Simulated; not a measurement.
In doubt: masses and optical values from hybrid runs of this build are listed as unsure (in some of the runs), which bears on the screening that GW takes from such a start.

WO3 (P6/mmm), computed twice by G0W0.

```xyz
12
Lattice="7.2980 0.0000 0.0000 -3.6490 6.3203 0.0000 0.0000 0.0000 3.8990" Properties=species:S:1:pos:R:3 pbc="T T T"
W     3.6490    0.0000    0.0000
W     1.8245    3.1601    0.0000
W    -1.8245    3.1601    0.0000
O     3.6490    0.0000    1.9495
O     1.8245    3.1601    1.9495
O    -1.8245    3.1601    1.9495
O     0.0000    2.6798    0.0000
O     4.9772    1.3399    0.0000
O     1.3282    4.9804    0.0000
O     3.6490    3.6405    0.0000
O    -1.3282    4.9804    0.0000
O     2.3208    1.3399    0.0000
```

The cell and positions come from the Crystallography Open Database and are kept as given unless a step says otherwise. Spin-orbit coupling is left out unless a run names it. PAW set soft_2, made with PBE.

The first (start LDA, 3×3×4 mesh, 986 empty bands, screening to 180 eV; 1 × NVIDIA H100 80GB HBM3 (shared by 6 runs) with 3 threads of AMD EPYC 7R13 (Zen 3), shared host) gave, on its mesh: starting gap 0.49 eV, G0W0 gap 1.27 eV, RPA ε∞ (mean) 10.99, 72 s.

Question: The second changes start from LDA to HSE06. What does it give?

It gave: starting gap 1.65 eV, G0W0 gap 1.51 eV, RPA ε∞ (mean) 5.76, 2.6 min. The G0W0 gap moves by +0.24 eV, +1.17 eV from the start and −0.93 eV from the correction. Σc changes by −0.35 eV at the valence top and +0.10 eV at the conduction bottom, and Σx − Vxc between them by −1.38 eV.

Limits: not at the basis limit; no spin-orbit coupling; coarse k mesh.

[Paths, hosts, dates, memory and timing lines, banners, echoed tables and standing remarks are left out of the program output.]

[Logs are printed without paths, hosts, clocks, repeated set-up lines and the standing remarks that a program may print on its own settings, such as how far it seeks lower states.]

[Runs of the session that timed out or met a known fault of the program may be left out.]

[Cells called generated may have been cut or substituted from an entry of the Crystallography Open Database or the Materials Project.]

[Hosts, paths, dates, database ids (printed as entryN), source tags and the programs' standing remarks are cut or masked in the printed files.]
